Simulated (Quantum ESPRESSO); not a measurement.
# BP: the gap against the share of exact exchange

Aim: the gap of BP for a series of mixing parameters, and the slope.

Method: DFT PBE, scalar-relativistic, plane waves, PseudoDojo norm-conserving pseudopotentials, table sr-pbe-0.4.1-standard, in the first sound run; inputs show where later runs differ, in Quantum ESPRESSO 7.5.

### 1. The structure

The structure is cubic, space group F-43m (No. 216). The conventional cell has a = 4.538 Å, b = 4.538 Å, c = 4.538 Å, α = 90.00°, β = 90.00°, γ = 90.00°. Nearest to B lie 4 P at 1.97 Å. P has 4 B at 1.97 Å nearest. Farther neighbours are not listed.

### 2. Ground state

The semilocal ground state, on a finer mesh, as the point of departure.

scf.in

```
&control
   calculation = 'scf'
   prefix = 'x'
   outdir = './tmp'
   pseudo_dir = './pseudo'
   tprnfor = .true.
   tstress = .true.
/
&system
   ibrav = 0
   nat = 2
   ntyp = 2
   ecutwfc = 76.0
   occupations = 'fixed'
   nbnd = 6
/
&electrons
   conv_thr = 1.0d-12
   mixing_beta = 0.7
   electron_maxstep = 100
/
ATOMIC_SPECIES
 B      10.8100  B.upf
 P      30.9738  P.upf
CELL_PARAMETERS angstrom
     0.000000000    2.269000000    2.269000000
     2.269000000    0.000000000    2.269000000
     2.269000000    2.269000000    0.000000000
ATOMIC_POSITIONS crystal
 B      0.000000000   0.000000000   0.000000000
 P      0.750000000   0.750000000   0.750000000
K_POINTS automatic
 10 10 10 0 0 0
```

Run with:

```
OMP_NUM_THREADS=1 mpirun -n 4 pw.x -nk 4 -in scf.in > scf.out
```

The program printed:

```text
Program PWSCF v.7.5

     This program is part of the open-source Quantum ESPRESSO suite
     for quantum simulation of materials; please cite
         "P. Giannozzi et al., J. Phys.:Condens. Matter 21 395502 (2009);
         "P. Giannozzi et al., J. Phys.:Condens. Matter 29 465901 (2017);
         "P. Giannozzi et al., J. Chem. Phys. 152 154105 (2020);
     in publications or presentations arising from this work. More details at

     Message from routine setup:
     using ibrav=0 with symmetry is DISCOURAGED, use correct ibrav instead

     G-vector sticks info
     --------------------
     sticks:   dense  smooth     PW     G-vecs:    dense   smooth      PW
     Sum         769     769    241                14163    14163    2421

     Using Slab Decomposition

     bravais-lattice index     =            0
     lattice parameter (alat)  =       6.0638  a.u.
     unit-cell volume          =     157.6631 (a.u.)^3
     number of atoms/cell      =            2
     number of atomic types    =            2
     number of electrons       =         8.00
     number of Kohn-Sham states=            6
     kinetic-energy cutoff     =      76.0000  Ry
     charge density cutoff     =     304.0000  Ry
     scf convergence threshold =      1.0E-12
     mixing beta               =       0.7000
     number of iterations used =            8  plain     mixing
     Exchange-correlation= PBE
                           (   1   4   3   4   0   0   0)

     celldm(1)=   6.063849  celldm(2)=   0.000000  celldm(3)=   0.000000
     celldm(4)=   0.000000  celldm(5)=   0.000000  celldm(6)=   0.000000

     crystal axes: (cart. coord. in units of alat)
               a(1) = (   0.000000   0.707107   0.707107 )
               a(2) = (   0.707107   0.000000   0.707107 )
               a(3) = (   0.707107   0.707107   0.000000 )

     reciprocal axes: (cart. coord. in units 2 pi/alat)
               b(1) = ( -0.707107  0.707107  0.707107 )
               b(2) = (  0.707107 -0.707107  0.707107 )
               b(3) = (  0.707107  0.707107 -0.707107 )

     PseudoPot. # 1 for B  read from file:
     ./pseudo/B.upf
     Pseudo is Norm-conserving + core correction, Zval =  3.0
     Using radial grid of 1534 points,  4 beta functions with:
                l(1) =   0
                l(2) =   0
                l(3) =   1
                l(4) =   1

     PseudoPot. # 2 for P  read from file:
     ./pseudo/P.upf
     Pseudo is Norm-conserving + core correction, Zval =  5.0
     Using radial grid of 1298 points,  6 beta functions with:
                l(1) =   0
                l(2) =   0
                l(3) =   1
                l(4) =   1
                l(5) =   2
                l(6) =   2

     atomic species   valence    mass     pseudopotential
     B                 3.00    10.81000     B ( 1.00)
     P                 5.00    30.97380     P ( 1.00)

     24 Sym. Ops. (no inversion) found

   Cartesian axes

     site n.     atom                  positions (alat units)
         1        B      tau(   1) = (   0.0000000   0.0000000   0.0000000  )
         2        P      tau(   2) = (   1.0606602   1.0606602   1.0606602  )

     number of k points=    47
                       cart. coord. in units 2pi/alat
        k(    1) = (   0.0000000   0.0000000   0.0000000), wk =   0.0020000
        k(    2) = (   0.0707107   0.0707107  -0.0707107), wk =   0.0160000
        k(    3) = (   0.1414214   0.1414214  -0.1414214), wk =   0.0160000
        k(    4) = (   0.2121320   0.2121320  -0.2121320), wk =   0.0160000
        k(    5) = (   0.2828427   0.2828427  -0.2828427), wk =   0.0160000
        k(    6) = (  -0.3535534  -0.3535534   0.3535534), wk =   0.0080000
        k(    7) = (   0.1414214  -0.0000000   0.0000000), wk =   0.0120000
        k(    8) = (   0.2121320   0.0707107  -0.0707107), wk =   0.0480000
        k(    9) = (   0.2828427   0.1414214  -0.1414214), wk =   0.0480000
        k(   10) = (   0.3535534   0.2121320  -0.2121320), wk =   0.0480000
        k(   11) = (  -0.2828427  -0.4242641   0.4242641), wk =   0.0480000
        k(   12) = (  -0.2121320  -0.3535534   0.3535534), wk =   0.0480000
        k(   13) = (  -0.1414214  -0.2828427   0.2828427), wk =   0.0480000
        k(   14) = (  -0.0707107  -0.2121320   0.2121320), wk =   0.0480000
        k(   15) = (   0.0000000  -0.1414214   0.1414214), wk =   0.0240000
        k(   16) = (   0.2828427  -0.0000000   0.0000000), wk =   0.0120000
[...]
k(   40) = (   0.0000000  -0.2828427   0.4242641), wk =   0.0480000
        k(   41) = (  -0.1414214  -0.5656854   0.7071068), wk =   0.0480000
        k(   42) = (  -0.0707107  -0.4949747   0.6363961), wk =   0.0960000
        k(   43) = (  -0.0000000  -0.4242641   0.5656854), wk =   0.0480000
        k(   44) = (  -0.7071068   0.1414214   0.0000000), wk =   0.0240000
        k(   45) = (  -0.1414214  -0.4242641   0.7071068), wk =   0.0480000
        k(   46) = (  -0.0707107  -0.3535534   0.6363961), wk =   0.0480000
        k(   47) = (  -0.7071068   0.2828427   0.0000000), wk =   0.0240000

     Dense  grid:    14163 G-vectors     FFT dimensions: (  36,  36,  36)

     Initial potential from superposition of free atoms

     starting charge       7.9996, renormalised to       8.0000
     Starting wfcs are    8 randomized atomic wfcs

     per-process dynamical memory:    15.1 Mb

     Self-consistent Calculation

     iteration #  1     ecut=    76.00 Ry     beta= 0.70
     Davidson diagonalization with overlap
     ethr =  1.00E-02,  avg # of iterations =  4.2

     total energy              =     -19.76117206 Ry
     estimated scf accuracy    <       0.14504044 Ry

     iteration #  2     ecut=    76.00 Ry     beta= 0.70
     Davidson diagonalization with overlap
     ethr =  1.81E-03,  avg # of iterations =  2.0

     total energy              =     -19.79040745 Ry
     estimated scf accuracy    <       0.01934129 Ry

     iteration #  3     ecut=    76.00 Ry     beta= 0.70
     Davidson diagonalization with overlap
     ethr =  2.42E-04,  avg # of iterations =  2.4

     total energy              =     -19.79348463 Ry
     estimated scf accuracy    <       0.00047985 Ry

     iteration #  4     ecut=    76.00 Ry     beta= 0.70
     Davidson diagonalization with overlap
     ethr =  6.00E-06,  avg # of iterations =  6.0

     total energy              =     -19.79369432 Ry
     estimated scf accuracy    <       0.00015547 Ry

     iteration #  5     ecut=    76.00 Ry     beta= 0.70
     Davidson diagonalization with overlap
     ethr =  1.94E-06,  avg # of iterations =  2.3

     total energy              =     -19.79373483 Ry
     estimated scf accuracy    <       0.00000759 Ry

     iteration #  6     ecut=    76.00 Ry     beta= 0.70
     Davidson diagonalization with overlap
     ethr =  9.48E-08,  avg # of iterations =  1.9

     total energy              =     -19.79373648 Ry
     estimated scf accuracy    <       0.00000001 Ry

     iteration #  7     ecut=    76.00 Ry     beta= 0.70
     Davidson diagonalization with overlap
     ethr =  1.49E-10,  avg # of iterations =  6.0

     total energy              =     -19.79373657 Ry
     estimated scf accuracy    <          8.3E-09 Ry

     iteration #  8     ecut=    76.00 Ry     beta= 0.70
     Davidson diagonalization with overlap
     ethr =  1.04E-10,  avg # of iterations =  1.6

     total energy              =     -19.79373657 Ry
     estimated scf accuracy    <          4.5E-10 Ry

     iteration #  9     ecut=    76.00 Ry     beta= 0.70
     Davidson diagonalization with overlap
     ethr =  5.62E-12,  avg # of iterations =  3.8

     total energy              =     -19.79373657 Ry
     estimated scf accuracy    <          1.3E-10 Ry

     iteration # 10     ecut=    76.00 Ry     beta= 0.70
     Davidson diagonalization with overlap
     ethr =  1.60E-12,  avg # of iterations =  1.5

     total energy              =     -19.79373657 Ry
     estimated scf accuracy    <          9.2E-12 Ry

     iteration # 11     ecut=    76.00 Ry     beta= 0.70
     Davidson diagonalization with overlap
     ethr =  1.16E-13,  avg # of iterations =  3.4

     total energy              =     -19.79373657 Ry
     estimated scf accuracy    <          3.9E-12 Ry

     iteration # 12     ecut=    76.00 Ry     beta= 0.70
     Davidson diagonalization with overlap
     ethr =  1.00E-13,  avg # of iterations =  1.5

     End of self-consistent calculation

          k = 0.0000 0.0000 0.0000 (  1807 PWs)   bands (ev):

    -6.2185   9.2400   9.2400   9.2400  12.6473  12.6473

          k = 0.0707 0.0707-0.0707 (  1783 PWs)   bands (ev):

    -6.0383   7.9406   8.9459   8.9459  13.0538  13.0547

          k = 0.1414 0.1414-0.1414 (  1781 PWs)   bands (ev):

    -5.5047   5.6004   8.3874   8.3874  13.2736  13.7711

          k = 0.2121 0.2121-0.2121 (  1775 PWs)   bands (ev):

    -4.6476   3.2411   7.8982   7.8982  13.1786  14.1000

          k = 0.2828 0.2828-0.2828 (  1763 PWs)   bands (ev):

    -3.5803   1.2206   7.5878   7.5878  13.0631  14.0321

          k =-0.3536-0.3536 0.3536 (  1772 PWs)   bands (ev):

    -2.8949   0.2106   7.4830   7.4830  13.0182  13.9575

          k = 0.1414-0.0000 0.0000 (  1780 PWs)   bands (ev):

    -5.9781   8.3984   8.3984   8.4516  12.2154  13.7523

          k = 0.2121 0.0707-0.0707 (  1775 PWs)   bands (ev):

    -5.5617   6.4064   7.7694   8.2337  12.3792  14.3630

          k = 0.2828 0.1414-0.1414 (  1769 PWs)   bands (ev):

    -4.8089   4.0822   7.3070   7.6585  12.8649  14.4852

          k = 0.3536 0.2121-0.2121 (  1770 PWs)   bands (ev):

    -3.7904   1.9463   7.0886   7.0908  13.0100  14.4285

          k =-0.2828-0.4243 0.4243 (  1760 PWs)   bands (ev):

    -2.8466   0.4763   6.6709   7.1343  13.0852  14.3690

          k =-0.2121-0.3536 0.3536 (  1767 PWs)   bands (ev):

    -3.0994   0.8371   6.4691   7.4190  13.2872  14.3985

          k =-0.1414-0.2828 0.2828 (  1771 PWs)   bands (ev):

    -4.1515   2.6230   6.5206   7.9009  13.5525  14.2013

          k =-0.0707-0.2121 0.2121 (  1777 PWs)   bands (ev):

    -5.0959   4.8530   6.8501   8.4907  13.7093  13.7555

          k = 0.0000-0.1414 0.1414 (  1771 PWs)   bands (ev):

    -5.7400   6.9754   7.5982   8.9724  13.1257  13.4633

          k = 0.2828-0.0000 0.0000 (  1784 PWs)   bands (ev):

    -5.2642   6.6311   7.0863   7.0863  11.4224  15.8271

          k = 0.3536 0.0707-0.0707 (  1764 PWs)   bands (ev):

[...]
k = 0.4243 0.1414-0.1414 (  1765 PWs)   bands (ev):

[...]
k =-0.2121-0.4950 0.4950 (  1768 PWs)   bands (ev):

[...]
k =-0.1414-0.4243 0.4243 (  1774 PWs)   bands (ev):

[...]
k =-0.0707-0.3536 0.3536 (  1768 PWs)   bands (ev):

[...]
k = 0.0000-0.2828 0.2828 (  1769 PWs)   bands (ev):

[...]
k = 0.4243 0.0000-0.0000 (  1744 PWs)   bands (ev):

[...]
k = 0.4950 0.0707-0.0707 (  1751 PWs)   bands (ev):

[...]
k =-0.1414-0.5657 0.5657 (  1764 PWs)   bands (ev):

[...]
k =-0.0707-0.4950 0.4950 (  1757 PWs)   bands (ev):

[...]
k =-0.0000-0.4243 0.4243 (  1778 PWs)   bands (ev):

[...]
k = 0.5657-0.0000 0.0000 (  1756 PWs)   bands (ev):

[...]
k =-0.0707-0.6364 0.6364 (  1748 PWs)   bands (ev):

[...]
k = 0.0000-0.5657 0.5657 (  1748 PWs)   bands (ev):

[...]
k =-0.7071 0.0000 0.0000 (  1756 PWs)   bands (ev):

[...]
k = 0.2828 0.1414 0.0000 (  1774 PWs)   bands (ev):

[...]
k = 0.3536 0.2121-0.0707 (  1770 PWs)   bands (ev):

[...]
k =-0.2828-0.4243 0.5657 (  1766 PWs)   bands (ev):

[...]
k =-0.2121-0.3536 0.4950 (  1764 PWs)   bands (ev):

[...]
k = 0.4243 0.1414-0.0000 (  1759 PWs)   bands (ev):

[...]
k =-0.2121-0.4950 0.6364 (  1760 PWs)   bands (ev):

[...]
k =-0.1414-0.4243 0.5657 (  1759 PWs)   bands (ev):

[...]
k =-0.0707-0.3536 0.4950 (  1763 PWs)   bands (ev):

[...]
k = 0.0000-0.2828 0.4243 (  1775 PWs)   bands (ev):

[...]
k =-0.1414-0.5657 0.7071 (  1758 PWs)   bands (ev):

[...]
k =-0.0707-0.4950 0.6364 (  1755 PWs)   bands (ev):

[...]
k =-0.0000-0.4243 0.5657 (  1757 PWs)   bands (ev):

    -1.4912   1.2820   2.9893   5.3617  12.5984  16.4628

          k =-0.7071 0.1414 0.0000 (  1750 PWs)   bands (ev):

    -1.2787   0.8103   4.5508   4.5923  11.6362  12.0546

          k =-0.1414-0.4243 0.7071 (  1751 PWs)   bands (ev):

    -1.9682   1.7485   3.5940   4.9455  13.8446  14.9370

          k =-0.0707-0.3536 0.6364 (  1762 PWs)   bands (ev):

    -1.4021   1.2585   3.3493   4.5743  14.1405  15.4426

          k =-0.7071 0.2828 0.0000 (  1760 PWs)   bands (ev):

    -1.1218   1.1202   3.7155   3.8837  13.8514  14.6551

     highest occupied, lowest unoccupied level (ev):     9.2400   10.4917

!    total energy              =     -19.79373657 Ry
     estimated scf accuracy    <          2.7E-14 Ry

     The total energy is the sum of the following terms:
     one-electron contribution =       6.57257214 Ry
     hartree contribution      =       1.26130009 Ry
     xc contribution           =      -6.64436926 Ry
     ewald contribution        =     -20.98323954 Ry

     convergence has been achieved in  12 iterations

     Forces acting on atoms (cartesian axes, Ry/au):

     atom    1 type  1   force =     0.00000000    0.00000000    0.00000000
     atom    2 type  2   force =     0.00000000    0.00000000    0.00000000

     Total force =     0.000000     Total SCF correction =     0.000000

     Computing stress (Cartesian axis) and pressure

          total   stress  (Ry/bohr**3)                   (kbar)     P=        9.85
   0.00006696  -0.00000000  -0.00000000            9.85       -0.00       -0.00
  -0.00000000   0.00006696  -0.00000000           -0.00        9.85       -0.00
  -0.00000000  -0.00000000   0.00006696           -0.00       -0.00        9.85

     Writing all to output data dir ./tmp/x.save/ :
     XML data file, charge density, pseudopotentials, collected wavefunctions

   JOB DONE.
```

It took 6.9 s on 4 MPI ranks of AMD EPYC 7571, shared host; peak memory 0.08 GiB.

This step gave:

* free energy: -269.3075 eV
* energy per atom: -134.6538 eV
* volume per atom: 11.68 Å³
* pressure: 0.985 GPa
* gap on the ground-state mesh: 1.252 eV

At this level the gap is 1.25 eV on the k-mesh of the self-consistent run, which can miss the band edges.

[end of part 1 of 3]

[Launcher and loader lines and one remark on files are left out of these logs.]

[Logs are printed without paths, hosts, clocks, repeated set-up lines and the standing remarks that a program may print on its own settings, such as how far it seeks lower states.]

[Hosts, paths, dates, database ids (printed as entryN), source tags and the programs' standing remarks are cut or masked in the printed files.]
